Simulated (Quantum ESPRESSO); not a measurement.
# Al (Fm-3m): phonons against volume

Which modes of Al drive its thermal expansion?

Measurements to reproduce:
- volume expansion coefficient 69 1e-6/K and heat capacity C_P per formula unit 24.2 J/mol/K near room temperature (given in “High-Throughput Prediction of Finite-Temperature Properties using the Quasi-Harmonic Approximation”, 2016, arXiv:1603.06924)

Program: Quantum ESPRESSO 7.5. Level of theory: DFT PBEsol, scalar-relativistic, plane waves, GBRV ultrasoft pseudopotentials. Results are calculated unless marked as measured.

### Step 1. Set-up

It takes space group Fm-3m (No. 225, cubic). The conventional cell has a = 4.050 Å, b = 4.050 Å, c = 4.050 Å, α = 90.00°, β = 90.00°, γ = 90.00°. Nearest to Al lie 12 Al at 2.86 Å.

As a file:

```cif
data_structure
_symmetry_space_group_name_H-M 'Fm-3m'
_symmetry_Int_Tables_number 225
_cell_length_a 4.0496
_cell_length_b 4.0496
_cell_length_c 4.0496
_cell_angle_alpha 90.000
_cell_angle_beta 90.000
_cell_angle_gamma 90.000
_cell_volume 66.41
loop_
_atom_site_label
_atom_site_type_symbol
_atom_site_symmetry_multiplicity
_atom_site_Wyckoff_symbol
_atom_site_fract_x
_atom_site_fract_y
_atom_site_fract_z
_atom_site_occupancy
Al1 Al 4 a 0.00000 0.00000 0.00000 1
```

### Step 2. A first coarse run

A cheap single point shows whether the cell is a metal or an insulator and how far it is from rest; that sets the k-mesh and the occupations of what follows.

probe.in reads:

```
&CONTROL
  calculation = 'scf'
  prefix      = 'x'
  outdir      = './tmp'
  pseudo_dir  = './pseudo'
  tprnfor     = .true.
  tstress     = .true.
  verbosity   = 'high'
/
&SYSTEM
  ibrav       = 0
  nat         = 1
  ntyp        = 1
  ecutwfc     = 40.0
  ecutrho     = 240.0
  occupations = 'smearing'
  smearing    = 'gaussian'
  degauss     = 0.01
/
&ELECTRONS
  conv_thr         = 1.0d-07
  mixing_beta      = 0.7
  electron_maxstep = 100
/
ATOMIC_SPECIES
 Al     26.9815  Al.upf
CELL_PARAMETERS angstrom
     0.000000000    2.024805000    2.024805000
     2.024805000    0.000000000    2.024805000
     2.024805000    2.024805000    0.000000000
ATOMIC_POSITIONS crystal
 Al     0.000000000   0.000000000   0.000000000
K_POINTS automatic
 8 8 8 0 0 0
```

Started as:

```sh
> OMP_NUM_THREADS=1 mpirun -n 8 pw.x -nk 8 -in probe.in > probe.out
```

Output:

```text
Program PWSCF v.7.5

     This program is part of the open-source Quantum ESPRESSO suite
     for quantum simulation of materials; please cite
         "P. Giannozzi et al., J. Phys.:Condens. Matter 21 395502 (2009);
         "P. Giannozzi et al., J. Phys.:Condens. Matter 29 465901 (2017);
         "P. Giannozzi et al., J. Chem. Phys. 152 154105 (2020);
     in publications or presentations arising from this work. More details at

     Message from routine setup:
     using ibrav=0 with symmetry is DISCOURAGED, use correct ibrav instead

     G-vector sticks info
     --------------------
     sticks:   dense  smooth     PW     G-vecs:    dense   smooth      PW
     Sum         499     313    109                 7119     3839     749

     Using Slab Decomposition

     bravais-lattice index     =            0
     lattice parameter (alat)  =       5.4112  a.u.
     unit-cell volume          =     112.0408 (a.u.)^3
     number of atoms/cell      =            1
     number of atomic types    =            1
     number of electrons       =         3.00
     number of Kohn-Sham states=            6
     kinetic-energy cutoff     =      40.0000  Ry
     charge density cutoff     =     240.0000  Ry
     scf convergence threshold =      1.0E-07
     mixing beta               =       0.7000
     number of iterations used =            8  plain     mixing
     Exchange-correlation= SLA  PW   PSX  PSC
                           (   1   4  10   8   0   0   0)

     celldm(1)=   5.411243  celldm(2)=   0.000000  celldm(3)=   0.000000
     celldm(4)=   0.000000  celldm(5)=   0.000000  celldm(6)=   0.000000

     crystal axes: (cart. coord. in units of alat)
               a(1) = (   0.000000   0.707107   0.707107 )
               a(2) = (   0.707107   0.000000   0.707107 )
               a(3) = (   0.707107   0.707107   0.000000 )

     reciprocal axes: (cart. coord. in units 2 pi/alat)
               b(1) = ( -0.707107  0.707107  0.707107 )
               b(2) = (  0.707107 -0.707107  0.707107 )
               b(3) = (  0.707107  0.707107 -0.707107 )

     PseudoPot. # 1 for Al read from file:
     ./pseudo/Al.upf
     Pseudo is Ultrasoft + core correction, Zval =  3.0
     Using radial grid of  893 points,  3 beta functions with:
                l(1) =   0
                l(2) =   1
                l(3) =   2
     Q(r) pseudized with  8 coefficients,  rinner =    0.900   0.900   0.900
                                                       0.900   0.900

     atomic species   valence    mass     pseudopotential
     Al                3.00    26.98150     Al( 1.00)

     48 Sym. Ops., with inversion, found

                                    s                        frac. trans.

      isym =  1     identity

 cryst.   s( 1) = (     1          0          0      )
                  (     0          1          0      )
                  (     0          0          1      )

 cart.    s( 1) = (  1.0000000 -0.0000000  0.0000000 )
                  ( -0.0000000  1.0000000  0.0000000 )
                  ( -0.0000000  0.0000000  1.0000000 )

      isym =  2     180 deg rotation - cart. axis [0,0,1]

 cryst.   s( 2) = (     0          1         -1      )
                  (     1          0         -1      )
                  (     0          0         -1      )

 cart.    s( 2) = ( -1.0000000  0.0000000  0.0000000 )
                  (  0.0000000 -1.0000000  0.0000000 )
                  (  0.0000000 -0.0000000  1.0000000 )

      isym =  3     180 deg rotation - cart. axis [0,1,0]

 cryst.   s( 3) = (     0         -1          1      )
                  (     0         -1          0      )
                  (     1         -1          0      )

 cart.    s( 3) = ( -1.0000000 -0.0000000 -0.0000000 )
                  (  0.0000000  1.0000000 -0.0000000 )
                  (  0.0000000  0.0000000 -1.0000000 )

      isym =  4     180 deg rotation - cart. axis [1,0,0]

 cryst.   s( 4) = (    -1          0          0      )
                  (    -1          0          1      )
                  (    -1          1          0      )

 cart.    s( 4) = (  1.0000000  0.0000000 -0.0000000 )
                  ( -0.0000000 -1.0000000 -0.0000000 )
                  ( -0.0000000 -0.0000000 -1.0000000 )

      isym =  5     180 deg rotation - cart. axis [1,1,0]

 cryst.   s( 5) = (    -1          0          1      )
[...]
cart.    s( 5) = ( -0.0000000  1.0000000 -0.0000000 )
[...]
isym =  6     180 deg rotation - cart. axis [1,-1,0]

 cryst.   s( 6) = (     0         -1          0      )
[...]
cart.    s( 6) = (  0.0000000 -1.0000000 -0.0000000 )
[...]
isym =  7      90 deg rotation - cart. axis [0,0,-1]

 cryst.   s( 7) = (     0          1          0      )
[...]
cart.    s( 7) = (  0.0000000  1.0000000  0.0000000 )
[...]
isym =  8      90 deg rotation - cart. axis [0,0,1]

 cryst.   s( 8) = (     1          0         -1      )
[...]
cart.    s( 8) = ( -0.0000000 -1.0000000  0.0000000 )
[...]
isym =  9     180 deg rotation - cart. axis [1,0,1]

 cryst.   s( 9) = (    -1          1          0      )
[...]
cart.    s( 9) = (  0.0000000  0.0000000  1.0000000 )
[...]
isym = 10     180 deg rotation - cart. axis [-1,0,1]

 cryst.   s(10) = (     0          0         -1      )
[...]
cart.    s(10) = ( -0.0000000  0.0000000 -1.0000000 )
[...]
isym = 11      90 deg rotation - cart. axis [0,1,0]

 cryst.   s(11) = (     0          0          1      )
[...]
cart.    s(11) = ( -0.0000000 -0.0000000  1.0000000 )
[...]
isym = 12      90 deg rotation - cart. axis [0,-1,0]

 cryst.   s(12) = (     1         -1          0      )
[...]
cart.    s(12) = (  0.0000000 -0.0000000 -1.0000000 )
[...]
isym = 13     180 deg rotation - cart. axis [0,1,1]

 cryst.   s(13) = (     1          0          0      )
[...]
cart.    s(13) = ( -1.0000000  0.0000000 -0.0000000 )
[...]
isym = 14     180 deg rotation - cart. axis [0,1,-1]

 cryst.   s(14) = (    -1          0          0      )
[...]
cart.    s(14) = ( -1.0000000 -0.0000000  0.0000000 )
[...]
isym = 15      90 deg rotation - cart. axis [-1,0,0]

 cryst.   s(15) = (     0         -1          1      )
[...]
k = 0.2652 0.2652-0.2652 (   477 PWs)   bands (ev):

     0.4295   6.9176  18.4803  18.4803  20.4135  20.4135

     occupation numbers
     1.0000   1.0000   0.0000   0.0000   0.0000   0.0000

          k =-0.3536-0.3536 0.3536 (   476 PWs)   bands (ev):

     3.1859   3.4187  18.9861  18.9861  19.2064  19.2064

     occupation numbers
     1.0000   1.0000   0.0000   0.0000   0.0000   0.0000

          k = 0.1768 0.0000 0.0000 (   495 PWs)   bands (ev):

    -2.7729  17.6003  17.6003  17.9288  20.4441  22.3051

     occupation numbers
     1.0000   0.0000   0.0000   0.0000   0.0000   0.0000

          k = 0.2652 0.0884-0.0884 (   484 PWs)   bands (ev):

    -1.7916  13.0591  16.5421  18.0682  19.2544  21.7140

     occupation numbers
     1.0000   0.0000   0.0000   0.0000   0.0000   0.0000

          k = 0.3536 0.1768-0.1768 (   471 PWs)   bands (ev):

     0.0150   8.6135  16.1951  16.9292  17.8759  23.8282

     occupation numbers
     1.0000   0.0000   0.0000   0.0000   0.0000   0.0000

          k =-0.2652-0.4419 0.4419 (   473 PWs)   bands (ev):

[...]
occupation numbers
[...]
k =-0.1768-0.3536 0.3536 (   477 PWs)   bands (ev):

[...]
occupation numbers
[...]
k =-0.0884-0.2652 0.2652 (   485 PWs)   bands (ev):

[...]
occupation numbers
[...]
k = 0.0000-0.1768 0.1768 (   489 PWs)   bands (ev):

[...]
occupation numbers
[...]
k = 0.3536 0.0000 0.0000 (   480 PWs)   bands (ev):

[...]
occupation numbers
[...]
k = 0.4419 0.0884-0.0884 (   478 PWs)   bands (ev):

[...]
occupation numbers
[...]
k =-0.1768-0.5303 0.5303 (   477 PWs)   bands (ev):

[...]
occupation numbers
[...]
k =-0.0884-0.4419 0.4419 (   479 PWs)   bands (ev):

[...]
occupation numbers
[...]
k = 0.0000-0.3536 0.3536 (   481 PWs)   bands (ev):

[...]
k = 0.5303-0.0000 0.0000 (   472 PWs)   bands (ev):

[...]
k =-0.0884-0.6187 0.6187 (   474 PWs)   bands (ev):

[...]
k = 0.0000-0.5303 0.5303 (   478 PWs)   bands (ev):

[...]
k =-0.7071 0.0000 0.0000 (   468 PWs)   bands (ev):

[...]
k = 0.3536 0.1768 0.0000 (   482 PWs)   bands (ev):

[...]
occupation numbers
[...]
k =-0.2652-0.4419 0.6187 (   481 PWs)   bands (ev):

[...]
occupation numbers
[...]
k =-0.1768-0.3536 0.5303 (   476 PWs)   bands (ev):

[...]
occupation numbers
[...]
k =-0.1768-0.5303 0.7071 (   471 PWs)   bands (ev):

[...]
occupation numbers
[...]
k =-0.0884-0.4419 0.6187 (   478 PWs)   bands (ev):

[...]
occupation numbers
[...]
k = 0.0000-0.3536 0.5303 (   481 PWs)   bands (ev):

[...]
occupation numbers
     1.0000   0.9998   0.0000   0.0000   0.0000   0.0000

          k =-0.7071 0.1768-0.0000 (   478 PWs)   bands (ev):

     5.3781   6.7234   9.5535  11.0016  17.8589  19.7771

     occupation numbers
     1.0000   1.0000   0.0000   0.0000   0.0000   0.0000

          k =-0.7071 0.3536 0.0000 (   488 PWs)   bands (ev):

     6.9453   6.9453   7.9658   8.8192  23.4703  23.4703

     occupation numbers
     1.0000   1.0000   0.0576   0.0000   0.0000   0.0000

     the Fermi energy is     7.8142 ev

!    total energy              =      -6.66386196 Ry
     estimated scf accuracy    <          7.1E-09 Ry
     smearing contrib. (-TS)   =      -0.00031316 Ry
     internal energy E=F+TS    =      -6.66354880 Ry

     The total energy is F=E-TS. E is the sum of the following terms:
     one-electron contribution =       2.96874086 Ry
     hartree contribution      =       0.00859066 Ry
     xc contribution           =      -4.24879546 Ry
     ewald contribution        =      -5.39208485 Ry

     convergence has been achieved in   4 iterations

     Forces acting on atoms (cartesian axes, Ry/au):

     atom    1 type  1   force =     0.00000000    0.00000000    0.00000000
     The non-local contrib.  to forces
     atom    1 type  1   force =    -0.00000000    0.00000000    0.00000000
     The ionic contribution  to forces
     atom    1 type  1   force =    -0.00000000   -0.00000000   -0.00000000
     The local contribution  to forces
     atom    1 type  1   force =    -0.00000000    0.00000000   -0.00000000
     The core correction contribution to forces
     atom    1 type  1   force =     0.00000000    0.00000000    0.00000000
     The Hubbard contrib.    to forces
     atom    1 type  1   force =     0.00000000    0.00000000    0.00000000
     The SCF correction term to forces
     atom    1 type  1   force =     0.00000000    0.00000000    0.00000000

     Total force =     0.000000     Total SCF correction =     0.000000

     Computing stress (Cartesian axis) and pressure

          total   stress  (Ry/bohr**3)                   (kbar)     P=      -20.23
  -0.00013751   0.00000000   0.00000000          -20.23        0.00        0.00
   0.00000000  -0.00013751   0.00000000            0.00      -20.23        0.00
   0.00000000   0.00000000  -0.00013751            0.00        0.00      -20.23

     kinetic stress (kbar)   1525.71     -0.00     -0.00
                               -0.00   1525.71     -0.00
                               -0.00     -0.00   1525.71

     local   stress (kbar)    362.67      0.00     -0.00
                                0.00    362.67     -0.00
                               -0.00     -0.00    362.67

     nonloc. stress (kbar)   1262.86      0.00      0.00
                                0.00   1262.86      0.00
                                0.00      0.00   1262.86

     hartree stress (kbar)      3.76     -0.00      0.00
                               -0.00      3.76      0.00
                                0.00      0.00      3.76

     exc-cor stress (kbar)   2594.13      0.00     -0.00
                                0.00   2594.13     -0.00
                               -0.00     -0.00   2594.13

     corecor stress (kbar)  -3409.49     -0.00     -0.00
                               -0.00  -3409.49     -0.00
                               -0.00     -0.00  -3409.49

     ewald   stress (kbar)  -2359.86      0.00      0.00
                                0.00  -2359.86      0.00
                                0.00      0.00  -2359.86

     hubbard stress (kbar)      0.00      0.00      0.00
                                0.00      0.00      0.00
                                0.00      0.00      0.00

     DFT-D   stress (kbar)      0.00      0.00      0.00
[...]
XDM     stress (kbar)      0.00      0.00      0.00
[...]
dft-nl  stress (kbar)      0.00      0.00      0.00
                                0.00      0.00      0.00
                                0.00      0.00      0.00

     TS-vdW  stress (kbar)      0.00      0.00      0.00
                                0.00      0.00      0.00
                                0.00      0.00      0.00

     MDB     stress (kbar)      0.00      0.00      0.00
                                0.00      0.00      0.00
                                0.00      0.00      0.00

     3D-RISM stress (kbar)      0.00      0.00      0.00
                                0.00      0.00      0.00
                                0.00      0.00      0.00

     Writing all to output data dir ./tmp/x.save/ :
     XML data file, charge density, pseudopotentials, collected wavefunctions

   JOB DONE.
```

Wall time 1.4 s (8 MPI ranks of Arm Neoverse N1, shared host); 9.8 s of CPU time.

Numbers from this step:

| Quantity | Value |
| --- | --- |
| volume per atom | 16.60 Å³ |
| pressure | -2.023 GPa |
| gap on the k-mesh | 0 eV |

The start is under -2.0 GPa at this level and looks like a metal on this mesh.

(Part 1 of 7 ends here.)

[Logs are printed without paths, hosts, clocks, repeated set-up lines and the standing remarks that a program may print on its own settings, such as how far it seeks lower states.]

[Hosts, paths, dates, database ids (printed as entryN), source tags and the programs' standing remarks are cut or masked in the printed files.]

[A step with changed settings may run another functional than the one named; its input shows which.]

[Of the runs on displaced cells, only some may be shown.]
